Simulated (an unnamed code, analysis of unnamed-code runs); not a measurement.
## Cu_Nb in NbPO5 (P4/nmm), charge −2

Aim: the structure, spin and electronic states of Cu_Nb in NbPO5 (P4/nmm) with charge −2. The model is a cell of 56 host atoms with 1 Nb taken out and 1 Cu put in.

Program: the unnamed code. Level of theory: plane-wave PAW DFT, LDA; relaxation and single points of a defect supercell at fixed charge in a uniform background. Results are calculated unless marked as measured.

In doubt: warnings of the run leave room for a lower electronic state, so energies may not be the lowest and differences between runs may mislead.

### Step 1. The structure

The cell holds 56 atoms: 7 Nb, 1 Cu, 8 P and 40 O. Its edges and angles: a = 9.057 Å, b = 9.057 Å, c = 7.972 Å, α = 90.0°, β = 90.0°, γ = 90.0°. It derives from NbPO5 (space group P4/nmm). Nearest the centre at fractional (0.252, 0.251, 0.390): Cu3 at 0.00 Å, O41 at 1.77 Å, O9 at 1.95 Å, O17 at 1.97 Å, O19 at 1.97 Å, O11 at 2.01 Å, O13 at 2.24 Å, P6 at 3.38 Å. The cell carries charge −2.

The host's dielectric constants go in as inputs: (4.22, 4.22, 4.06) for the electrons alone, (14.19, 14.19, 7.81) with the ions, from a response run on this crystal (DFPT, PBEsol) at that run's own cell.

The cell's shortest repeat is 8.0 Å. The defect is built on the structure that the defect-free cell relaxes to from random displacements, which lies below the symmetric one at these k-points.

### Step 2. Relaxation, LDA

Each atom starts 0.03 Å or so off its site in a random direction. Forces are taken at the zone centre alone. The cell holds 2 electrons more than the neutral one, with a uniform background that keeps it neutral on the whole.

Input file qm2.relax_smeared/input.yaml:

```yaml
crystal:
  lattice:
    - [6.40424964, 6.40424964, 0.0]
    - [-6.40424964, 6.40424964, 0.0]
    - [0.0, 0.0, 7.97152775]
  atoms:
    - { symbol: Nb, position: [0.24808764, 0.74931989, 0.11013073] }
    - { symbol: Nb, position: [0.75117785, 0.24944301, 0.10972152] }
    - { symbol: Cu, position: [0.25188223, 0.25069562, 0.38987872] }
    - { symbol: Nb, position: [0.74879626, 0.75054538, 0.39025698] }
    - { symbol: P, position: [-3.364e-05, 0.00053437, 0.25045777] }
    - { symbol: P, position: [0.50018883, 0.50013275, 0.24956903] }
    - { symbol: P, position: [-0.00022512, 0.49985968, 0.25041473] }
    - { symbol: P, position: [0.50000443, -0.00052195, 0.24955141] }
    - { symbol: O, position: [0.41181402, 0.39322489, 0.36025149] }
    - { symbol: O, position: [0.90909035, 0.89395668, 0.35788628] }
    - { symbol: O, position: [0.08584942, 0.10635279, 0.36077678] }
    - { symbol: O, position: [0.58673031, 0.60865408, 0.35831407] }
    - { symbol: O, position: [0.23715241, 0.23284412, 0.11017113] }
    - { symbol: O, position: [0.76335861, 0.73267202, 0.11054293] }
    - { symbol: O, position: [0.26304342, 0.76694292, 0.38984679] }
    - { symbol: O, position: [0.7368733, 0.26751756, 0.38945255] }
    - { symbol: O, position: [0.11033399, 0.41255651, 0.35667031] }
    - { symbol: O, position: [0.60752948, 0.91163705, 0.36003851] }
    - { symbol: O, position: [0.39511504, 0.0896834, 0.35887934] }
    - { symbol: O, position: [0.89541198, 0.58657262, 0.36156311] }
    - { symbol: O, position: [0.10490913, 0.91032777, 0.14117081] }
    - { symbol: O, position: [0.60455585, 0.4133977, 0.13844328] }
    - { symbol: O, position: [0.41412527, 0.89368225, 0.13921065] }
    - { symbol: O, position: [0.9132806, 0.39134753, 0.14163148] }
    - { symbol: O, position: [0.08817039, 0.60679217, 0.13977256] }
    - { symbol: O, position: [0.59091336, 0.10605975, 0.14213612] }
    - { symbol: O, position: [0.38965484, 0.58742954, 0.14329497] }
    - { symbol: O, position: [0.89246926, 0.08835932, 0.13992674] }
    - { symbol: Nb, position: [0.2480787, 0.74931315, 0.61013903] }
    - { symbol: Nb, position: [0.75117007, 0.24943978, 0.60973046] }
    - { symbol: Nb, position: [0.25186292, 0.25069389, 0.88988082] }
    - { symbol: Nb, position: [0.74877921, 0.75054577, 0.89026539] }
    - { symbol: P, position: [-4.662e-05, 0.0005484, 0.75045984] }
    - { symbol: P, position: [0.50018163, 0.50011447, 0.74958591] }
    - { symbol: P, position: [-0.000229, 0.49986536, 0.75042315] }
    - { symbol: P, position: [0.49998263, -0.00054608, 0.74953812] }
    - { symbol: O, position: [0.41180371, 0.39320929, 0.86027123] }
    - { symbol: O, position: [0.90903568, 0.89398275, 0.85785974] }
    - { symbol: O, position: [0.0858038, 0.10637009, 0.86080739] }
    - { symbol: O, position: [0.58674738, 0.60861211, 0.8583363] }
    - { symbol: O, position: [0.23707938, 0.23290471, 0.61016802] }
    - { symbol: O, position: [0.76332205, 0.73266307, 0.61053689] }
    - { symbol: O, position: [0.26307309, 0.76697747, 0.88984162] }
    - { symbol: O, position: [0.73681312, 0.26748944, 0.8894443] }
    - { symbol: O, position: [0.11032017, 0.41257123, 0.85670434] }
    - { symbol: O, position: [0.60745749, 0.91160264, 0.86007591] }
    - { symbol: O, position: [0.39505667, 0.08966565, 0.85881314] }
    - { symbol: O, position: [0.89541546, 0.58660172, 0.86155565] }
    - { symbol: O, position: [0.10490975, 0.91033493, 0.6411999] }
    - { symbol: O, position: [0.60451874, 0.41337489, 0.63843076] }
    - { symbol: O, position: [0.41412513, 0.89367272, 0.6391569] }
    - { symbol: O, position: [0.9132613, 0.39135434, 0.64165912] }
    - { symbol: O, position: [0.0881622, 0.60678255, 0.63976048] }
    - { symbol: O, position: [0.59093001, 0.10602943, 0.64215671] }
    - { symbol: O, position: [0.38964481, 0.58743281, 0.64333793] }
    - { symbol: O, position: [0.89248099, 0.08837395, 0.63990016] }
  host:
    repeats: [1, 1, 1]
    atoms:
      - { symbol: Nb, position: [0.24808764, 0.74931989, 0.11013073] }
      - { symbol: Nb, position: [0.75117785, 0.24944301, 0.10972152] }
      # ... 54 more atoms of the perfect host
total_charge: -2
basis:
  ecutwfc: 420
  xc_grid: 2
hamiltonian:
  xc: lda
kpoints:
  mp_grid: { grid: [1, 1, 1] }
scf:
  occupations: { method: fermi_dirac, width: 0.01 }
  max_iter: 80
output:
  forces: true
  charged_corrections:
    epsilon: [4.22, 4.22, 4.06]
    static_epsilon: [14.19, 14.19, 7.81]
    defect_position: [0.251882, 0.250696, 0.389879]
relax:
  f_tol: 0.01
  max_steps: 80
  random_displacement: { amplitude: 0.03, seed: 7 }
checkpoint:
  write: "../qm2.relax_smeared.run"
  compress: false
  write_wavefunctions: true
  write_every: 100000
```

The run is started by

```
$ dft run input.yaml --threads 4 --pin off --max-ram 7536MiB --backend cpu --events-out ev --progress --plain --runs-dir out
```

Numbers of over 12 decimals in the logs are rounded to 6 here.

The log of the run:

```text
[... repeated set-up lines and file paths are left out, and long positions are rounded to six places ...]
Engine: dft, x86_64-unknown-linux-gnu
Pseudopotentials: kind: paw
Pseudopotential: Nb, paw, valence charge 13, recommended cutoff 420 eV (normal), Nb.paw
Pseudopotential: Cu, paw, valence charge 19, recommended cutoff 420 eV (normal), Cu.paw
Pseudopotential: P, paw, valence charge 5, recommended cutoff 420 eV (normal), P.paw
Pseudopotential: O, paw, valence charge 6, recommended cutoff 420 eV (normal), O.paw
Functional definition: SPW92
  exchange = slater_x
  correlation = pw_c
Crystal: 56 atoms, lattice volume = 653.895 Å³
Basis set: ecut = 420 eV, 12751 PW (Γ), exchange–correlation on 128×128×108 points (8 copies of the dense FFT grid, shifted against one another)
Bands: 252, of which v1, the nominal top of the filled ones, is band 196 counted from 1 (195 counted from 0)
Symmetry: 1 space group operations
k-points: 1
Non-local potential: Nb, projectors of the file, l = 0: 3, l = 1: 2, l = 2: 2, l = 3: 1
Non-local potential: Cu, projectors of the file, l = 0: 3, l = 1: 2, l = 2: 3, l = 3: 1
Non-local potential: P, projectors of the file, l = 0: 2, l = 1: 2, l = 2: 2
Non-local potential: O, projectors of the file, l = 0: 2, l = 1: 2, l = 2: 1
PAW form: soft (Blöchl's): semilocal exchange-correlation on the pseudo side does not see the compensation charge
PAW frozen core: Nb, regenerated for the run's functional, and the local potential with it (the file was generated under x = pbe(κ = 0.804, μ = 0.219515), c = pbe(β = 0.066725))
PAW frozen core: Cu, regenerated for the run's functional, and the local potential with it (the file was generated under x = pbe(κ = 0.804, μ = 0.219515), c = pbe(β = 0.066725))
PAW frozen core: P, regenerated for the run's functional, and the local potential with it (the file was generated under x = pbe(κ = 0.804, μ = 0.219515), c = pbe(β = 0.066725))
PAW frozen core: O, regenerated for the run's functional, and the local potential with it (the file was generated under x = pbe(κ = 0.804, μ = 0.219515), c = pbe(β = 0.066725))
PAW one-centre angular grid: Nb, 590 points (default); XC on 64 Gauss nodes
PAW one-centre angular grid: Cu, 590 points (default); XC on 64 Gauss nodes
PAW one-centre angular grid: P, 110 points (default); XC on 64 Gauss nodes
PAW one-centre angular grid: O, 110 points (default); XC on 64 Gauss nodes
Initial density: superposition of atomic densities (neutral atoms scaled as one to the charged cell's electrons: chi_scale 0, normalization atom), corrected by the library's trained network
Initial wavefunctions: pseudopotential atomic-orbital guess
Functional: x = slater, c = lda
SCF iter   1: F=—  HF=-65685.191888 eV  |F-HF|=—  |Δ(HF+E_count)|=         —  Δρ=4.72e-2  dr2=1.11e1  ethr=1.77e-3  ⟨swp⟩=6.0  Hψ=1142  notcnv=0  defer=29
preconditioner: auto → Resta (q_TF=auto, 2.505 Å⁻¹)  ε∞=4.8  [insulator: Δε(μ)=0.211 eV  Ē_g=13.406 eV  σ=0.010 eV  W_gap=1.00  n_scr=170 (ndim 8)  ℏωp=26.3 eV  f_vac=0.068  D(μ)=0.01/eV (n_scr^D=0)  ε∞_Penn≈4.8]
SCF iter   2: F=—  HF=-65689.791993 eV  |F-HF|=—  |Δ(HF+E_count)|=    4.60e0  Δρ=7.75e-2  dr2=3.70e1  ethr=1.77e-3  ⟨swp⟩=4.0  Hψ=604  notcnv=0  defer=46  recentre
SCF iter   3: F=—  HF=-65684.230289 eV  |F-HF|=—  |Δ(HF+E_count)|=    5.56e0  Δρ=2.40e-2  dr2=1.83e0  ethr=1.77e-3  ⟨swp⟩=3.0  Hψ=503  notcnv=0  defer=46
SCF iter   4: F=—  HF=-65684.253983 eV  |F-HF|=—  |Δ(HF+E_count)|=   2.37e-2  Δρ=2.92e-2  dr2=7.18e0  ethr=4.66e-4  ⟨swp⟩=3.0  Hψ=498  notcnv=0  defer=46  recentre
SCF iter   5: F=—  HF=-65683.794788 eV  |F-HF|=—  |Δ(HF+E_count)|=   4.59e-1  Δρ=1.97e-2  dr2=1.95e0  ethr=4.66e-4  ⟨swp⟩=2.0  Hψ=425  notcnv=0  defer=46
SCF iter   6: F=—  HF=-65683.769331 eV  |F-HF|=—  |Δ(HF+E_count)|=   2.55e-2  Δρ=2.37e-2  dr2=2.29e0  ethr=4.66e-4  ⟨swp⟩=2.0  Hψ=416  notcnv=0  defer=46
SCF iter   7: F=—  HF=-65683.817428 eV  |F-HF|=—  |Δ(HF+E_count)|=   4.81e-2  Δρ=2.52e-2  dr2=3.45e0  ethr=4.66e-4  ⟨swp⟩=2.0  Hψ=207  notcnv=0  defer=46
SCF iter   8: F=—  HF=-65683.657247 eV  |F-HF|=—  |Δ(HF+E_count)|=   1.60e-1  Δρ=1.45e-2  dr2=9.70e-1  ethr=4.66e-4  ⟨swp⟩=2.0  Hψ=215  notcnv=0  defer=46
SCF iter   9: F=—  HF=-65683.610375 eV  |F-HF|=—  |Δ(HF+E_count)|=   4.69e-2  Δρ=9.96e-3  dr2=2.35e-1  ethr=2.47e-4  ⟨swp⟩=1.0  Hψ=206  notcnv=0  defer=46
SCF iter  10: F=—  HF=-65683.670238 eV  |F-HF|=—  |Δ(HF+E_count)|=   5.99e-2  Δρ=1.62e-2  dr2=8.21e-1  ethr=5.99e-5  ⟨swp⟩=2.0  Hψ=426  notcnv=0  defer=46  recentre
SCF iter  11: F=—  HF=-65683.633600 eV  |F-HF|=—  |Δ(HF+E_count)|=   3.66e-2  Δρ=1.64e-2  dr2=1.58e0  ethr=5.99e-5  ⟨swp⟩=2.0  Hψ=240  notcnv=0  defer=46
SCF iter  12: F=—  HF=-65683.616625 eV  |F-HF|=—  |Δ(HF+E_count)|=   1.70e-2  Δρ=9.74e-3  dr2=1.97e-1  ethr=5.99e-5  ⟨swp⟩=1.0  Hψ=206  notcnv=0  defer=46
SCF iter  13: F=—  HF=-65683.604461 eV  |F-HF|=—  |Δ(HF+E_count)|=   1.22e-2  Δρ=6.29e-3  dr2=1.50e-1  ethr=5.02e-5  ⟨swp⟩=2.0  Hψ=213  notcnv=0  defer=46
SCF iter  14: F=—  HF=-65683.598819 eV  |F-HF|=—  |Δ(HF+E_count)|=   5.64e-3  Δρ=5.52e-3  dr2=6.40e-2  ethr=3.82e-5  ⟨swp⟩=2.0  Hψ=207  notcnv=0  defer=46
SCF iter  15: F=—  HF=-65683.599230 eV  |F-HF|=—  |Δ(HF+E_count)|=   4.11e-4  Δρ=9.57e-3  dr2=3.92e-1  ethr=1.63e-5  ⟨swp⟩=2.0  Hψ=333  notcnv=0  defer=46  recentre
SCF iter  16: F=—  HF=-65683.595831 eV  |F-HF|=—  |Δ(HF+E_count)|=   3.40e-3  Δρ=4.29e-3  dr2=9.43e-2  ethr=1.63e-5  ⟨swp⟩=1.0  Hψ=206  notcnv=0  defer=46
SCF iter  17: F=—  HF=-65683.595041 eV  |F-HF|=—  |Δ(HF+E_count)|=   7.90e-4  Δρ=1.60e-3  dr2=6.64e-3  ethr=1.63e-5  ⟨swp⟩=1.0  Hψ=206  notcnv=0  defer=46
SCF iter  18: F=—  HF=-65683.594877 eV  |F-HF|=—  |Δ(HF+E_count)|=   1.64e-4  Δρ=1.63e-3  dr2=1.56e-2  ethr=1.69e-6  ⟨swp⟩=1.0  Hψ=206  notcnv=0  defer=46
SCF iter  19: F=—  HF=-65683.594762 eV  |F-HF|=—  |Δ(HF+E_count)|=   1.15e-4  Δρ=8.96e-4  dr2=3.78e-3  ethr=1.69e-6  ⟨swp⟩=1.0  Hψ=206  notcnv=0  defer=46
SCF iter  20: F=—  HF=-65683.594706 eV  |F-HF|=—  |Δ(HF+E_count)|=   5.63e-5  Δρ=5.13e-4  dr2=1.80e-3  ethr=9.64e-7  ⟨swp⟩=2.0  Hψ=207  notcnv=0  defer=46
SCF iter  21: F=—  HF=-65683.596561 eV  |F-HF|=—  |Δ(HF+E_count)|=   1.85e-3  Δρ=5.21e-4  dr2=1.33e-3  ethr=4.59e-7  ⟨swp⟩=2.0  Hψ=211  notcnv=0  defer=46
SCF iter  22: F=—  HF=-65683.596542 eV  |F-HF|=—  |Δ(HF+E_count)|=   1.88e-5  Δρ=3.72e-4  dr2=1.05e-3  ethr=3.38e-7  ⟨swp⟩=2.0  Hψ=207  notcnv=0  defer=46
SCF iter  23: F=—  HF=-65683.596516 eV  |F-HF|=—  |Δ(HF+E_count)|=   2.58e-5  Δρ=5.43e-4  dr2=2.14e-3  ethr=2.67e-7  ⟨swp⟩=2.0  Hψ=207  notcnv=0  defer=46
[...]
relax step  21: F+E_penalty+E_count = -65685.84524372 eV  Δ(F+E_penalty+E_count) = -4.133e-3 eV  max|allowed force component| = 5.005e-2 eV/Å  Δτ_max = 0.0769 Å  (17 SCF iters, accepted)
relax step  22: F+E_penalty+E_count = -65685.84136012 eV  Δ(F+E_penalty+E_count) = +3.884e-3 eV  max|allowed force component| = 1.209e-1 eV/Å  Δτ_max = 0.0983 Å  (17 SCF iters, dr2 threshold 8.59e-7 eV, rejected (line search))
relax step  23: F+E_penalty+E_count = -65685.84656651 eV  Δ(F+E_penalty+E_count) = -1.323e-3 eV  max|allowed force component| = 4.047e-2 eV/Å  Δτ_max = 0.0241 Å  (19 SCF iters, accepted)
relax step  24: F+E_penalty+E_count = -65685.84644485 eV  Δ(F+E_penalty+E_count) = +1.217e-4 eV  max|allowed force component| = 9.728e-2 eV/Å  Δτ_max = 0.0098 Å  (12 SCF iters, dr2 threshold 1.07e-6 eV, rejected (line search))
relax step  25: F+E_penalty+E_count = -65685.84699861 eV  Δ(F+E_penalty+E_count) = -4.321e-4 eV  max|allowed force component| = 3.106e-2 eV/Å  Δτ_max = 0.0048 Å  (51 SCF iters, accepted)
relax step  26: F+E_penalty+E_count = -65685.84769877 eV  Δ(F+E_penalty+E_count) = -7.002e-4 eV  max|allowed force component| = 1.596e-2 eV/Å  Δτ_max = 0.0250 Å  (43 SCF iters, dr2 threshold 5.68e-7 eV, accepted)
relax step  27: F+E_penalty+E_count = -65685.84786735 eV  Δ(F+E_penalty+E_count) = -1.686e-4 eV  max|allowed force component| = 1.422e-2 eV/Å  Δτ_max = 0.0148 Å  (36 SCF iters, accepted)
relax step  28: F+E_penalty+E_count = -65685.84785174 eV  Δ(F+E_penalty+E_count) = +1.561e-5 eV  max|allowed force component| = 2.205e-2 eV/Å  Δτ_max = 0.0201 Å  (16 SCF iters, rejected (line search))
SCF iter   1: F=—  HF=-65685.846887 eV  |F-HF|=—  |Δ(HF+E_count)|=         —  Δρ=2.96e-3  dr2=3.39e-2  ethr=6.24e-5  ⟨swp⟩=4.0  Hψ=421  notcnv=0  defer=50
SCF iter   2: F=—  HF=-65685.990933 eV  |F-HF|=—  |Δ(HF+E_count)|=   1.44e-1  Δρ=1.79e-2  dr2=1.10e0  ethr=8.64e-6  ⟨swp⟩=2.0  Hψ=492  notcnv=0  defer=50  recentre
SCF iter   3: F=—  HF=-65685.849036 eV  |F-HF|=—  |Δ(HF+E_count)|=   1.42e-1  Δρ=4.76e-3  dr2=8.25e-2  ethr=8.64e-6  ⟨swp⟩=2.0  Hψ=399  notcnv=0  defer=50
SCF iter   4: F=—  HF=-65685.847264 eV  |F-HF|=—  |Δ(HF+E_count)|=   1.77e-3  Δρ=3.73e-3  dr2=6.46e-2  ethr=8.64e-6  ⟨swp⟩=1.0  Hψ=202  notcnv=0  defer=50
SCF iter   5: F=—  HF=-65685.846343 eV  |F-HF|=—  |Δ(HF+E_count)|=   9.21e-4  Δρ=7.56e-4  dr2=2.53e-3  ethr=8.64e-6  ⟨swp⟩=1.0  Hψ=202  notcnv=0  defer=50
SCF iter   6: F=—  HF=-65685.846676 eV  |F-HF|=—  |Δ(HF+E_count)|=   3.34e-4  Δρ=2.19e-3  dr2=1.84e-2  ethr=6.44e-7  ⟨swp⟩=1.0  Hψ=202  notcnv=0  defer=50
SCF iter   7: F=—  HF=-65685.846200 eV  |F-HF|=—  |Δ(HF+E_count)|=   4.76e-4  Δρ=4.83e-4  dr2=8.68e-4  ethr=6.44e-7  ⟨swp⟩=2.0  Hψ=250  notcnv=0  defer=50
SCF iter   8: F=—  HF=-65685.846199 eV  |F-HF|=—  |Δ(HF+E_count)|=   1.23e-6  Δρ=7.08e-5  dr2=1.97e-5  ethr=2.21e-7  ⟨swp⟩=2.0  Hψ=205  notcnv=0  defer=50
SCF iter   9: F=—  HF=-65685.848050 eV  |F-HF|=—  |Δ(HF+E_count)|=   1.85e-3  Δρ=2.62e-5  dr2=3.40e-6  ethr=5.02e-9  ⟨swp⟩=2.0  Hψ=309  notcnv=0  defer=50
SCF iter  10: F=—  HF=-65685.848049 eV  |F-HF|=—  |Δ(HF+E_count)|=   3.58e-7  Δρ=1.57e-5  dr2=1.17e-6  ethr=8.68e-10  ⟨swp⟩=2.0  Hψ=388  notcnv=0  defer=50
SCF iter  11: F=—  HF=-65685.848049 eV  |F-HF|=—  |Δ(HF+E_count)|=   1.08e-8  Δρ=5.89e-6  dr2=2.24e-7  ethr=2.99e-10  ⟨swp⟩=2.0  Hψ=328  notcnv=0  defer=50
SCF iter  12: F=-65685.848049 eV  HF=-65685.848049 eV  |F-HF|=5.01e-8  |Δ(HF+E_count)|=   4.57e-9  Δρ=3.72e-6  dr2=6.94e-8  ethr=2.55e-11  ⟨swp⟩=5.0  Hψ=727  notcnv=0
SCF 29 converged in 12 iterations: F = -65685.848049 eV  dr2 = 6.94e-8
relax step  29: F+E_penalty+E_count = -65685.84804917 eV  Δ(F+E_penalty+E_count) = -1.818e-4 eV  max|allowed force component| = 7.336e-3 eV/Å  Δτ_max = 0.0101 Å  (12 SCF iters, accepted)
NSCF: frozen V_eff on 1 k-points
the band table was solved once a step of the walk had ended and its energy, with any forces and stress, was formed, with the checks that follow a solve (1100 applications of the Hamiltonian). They found nothing against the state; [...]
SCF converged after 12 iterations
Free energy (F): -65685.848049 eV
Harris-Foulkes:  -65685.848049 eV  (|F-HF|=5.01e-8)
Internal energy: -65685.820358 eV  (E = F + TS)
E sigma→0 (E₀):  -65685.834203 eV
Entropy (-TS):   -0.027691 eV (-0.494 meV/atom)
Fermi energy:    6.506785 eV
--- Per-component energies (eV) ---
  E_band       = -2715.662006
  E_kinetic    = 10750.934457
  E_local      = -30377.428829  (includes V_loc(G=0)·N_el)
  E_nonlocal   = 3485.275662
  E_hartree    = 11018.787486
  E_xc         = -4721.912562
  E_vxc        = -5849.460169  (∫ρ·V_xc dr)
  E_paw        = -32557.930268  (= ΣΔE_a)
  E_vpaw       = -2762.661648  (= ΣTr[D̂ρ^β])
  E_aug_tail   = 0.101976  (compensation charges beyond the density's cutoff)
  E_ewald      = -23291.893472
  E_core_change = 8.245192  (= ΣΔE_core)
  E_smearing   = -0.027691  (= −TS)
  E_closure    = 0.000000  (closes the sum)
  E_deformation_potential = -28.955895  (in the stress; not in F)
  Σ components = -65685.848049   (vs F -65685.848049, Δ=0.00e0)
--- Forces (eV/Å), atoms counted from 1 ---
  atom   1  Nb    -0.00083296     0.00065015     0.00027982
  atom   2  Nb    -0.00098291    -0.00084926    -0.00183928
  atom   3  Cu    -0.00023654     0.00161404    -0.00433717
  [... 2 atoms left out ...]
  atom   6  P      0.00005754    -0.00178656     0.00267072
  atom   7  P      0.00733589     0.00031791     0.00420941
  atom   8  P     -0.00639607    -0.00013046    -0.00056427
  atom   9  O      0.00056889    -0.00292067    -0.00217428
  [... 1 atom left out ...]
  atom  11  O      0.00028588     0.00211086    -0.00067580
  [... 1 atom left out ...]
  atom  13  O      0.00082494     0.00049500     0.00377292
  [... 3 atoms left out ...]
  atom  17  O      0.00477581    -0.00014559    -0.00128771
  [... 1 atom left out ...]
  atom  19  O     -0.00531729     0.00083830    -0.00008465
  [... 21 atoms left out ...]
  atom  41  O      0.00034548    -0.00029766    -0.00188247
  [... 15 atoms left out ...]
  max |Σ_I F_I| component: 1.10e-4 eV/Å
--- Charged-cell corrections in eV (Makov–Payne, q = -2.000 e, ε = [14.190, 14.190, 7.810]) ---
  F (periodic)     = -65685.848049  (uncorrected; the corrections below are reported, never added to it)
  E_corr1          = +0.801376  (monopole, q²α_M/2ε̄L, of the cell on which ε is isotropic)
  F Makov-Payne    = -65685.046673  (F + E_corr1; no measured alignment; for a localised charge, not one spread in a band: unchecked)
  no potential alignment in this run, which stands beside a crystal: run the host's input off dft write-host-input, and read the two finished runs by dft place-levels (neither reads a slab, a wire or a sheet, whose cell leaves a vacuum)
--- Band table (eV) ---
  k-point 0: bands = ["-105.2844", "-63.1485", "-63.0861", "-62.9843", [... 244 left out ...] "15.7957", "16.0289", "16.0462", "16.0875"]
--- Relaxed structure (29 steps of the walk, 24 accepted, 0 SCFs on fresh bases) ---
  F+E_penalty+E_count = -65685.84804917 eV   max|allowed force component| = 7.336e-3 eV/Å
  atoms:
    - { symbol: Nb, position: [0.247412, 0.748462, 0.110437] }
    - { symbol: Nb, position: [0.749094, 0.247519, 0.110935] }
    - { symbol: Cu, position: [0.248014, 0.250336, 0.334233] }
    [... 2 atoms left out ...]
    - { symbol: P, position: [0.494304, 0.493551, 0.253364] }
    - { symbol: P, position: [0.002097, 0.496099, 0.253804] }
    - { symbol: P, position: [0.491781, 0.003288, 0.252549] }
    - { symbol: O, position: [0.408230, 0.391421, 0.364806] }
    [... 1 atom left out ...]
    - { symbol: O, position: [0.087317, 0.110158, 0.363319] }
    [... 1 atom left out ...]
    - { symbol: O, position: [0.248829, 0.250249, 0.100346] }
    [... 3 atoms left out ...]
    - { symbol: O, position: [0.107772, 0.413238, 0.363866] }
    [... 1 atom left out ...]
    - { symbol: O, position: [0.390533, 0.089649, 0.364982] }
    [... 21 atoms left out ...]
    - { symbol: O, position: [0.239150, 0.272913, 0.639599] }
    [... 15 atoms left out ...]
```

Elapsed: 2 min, on 4 threads of Intel Xeon 6975P-C (Granite Rapids), shared host; peak memory 0.91 GiB; 7 min of CPU time.

[end of part 1 of 2]

[Logs are printed without paths, hosts, clocks, repeated set-up lines and the standing remarks that a program may print on its own settings, such as how far it seeks lower states.]

[Hosts, paths, dates, database ids (printed as entryN), source tags and the programs' standing remarks are cut or masked in the printed files.]

[A defect's name tells the site on which it was built; relaxed atoms can leave that site.]

[For some hosts the program warned that the k-mesh of the response run may be too coarse for force constants and the static dielectric constant; such warnings are not shown here.]
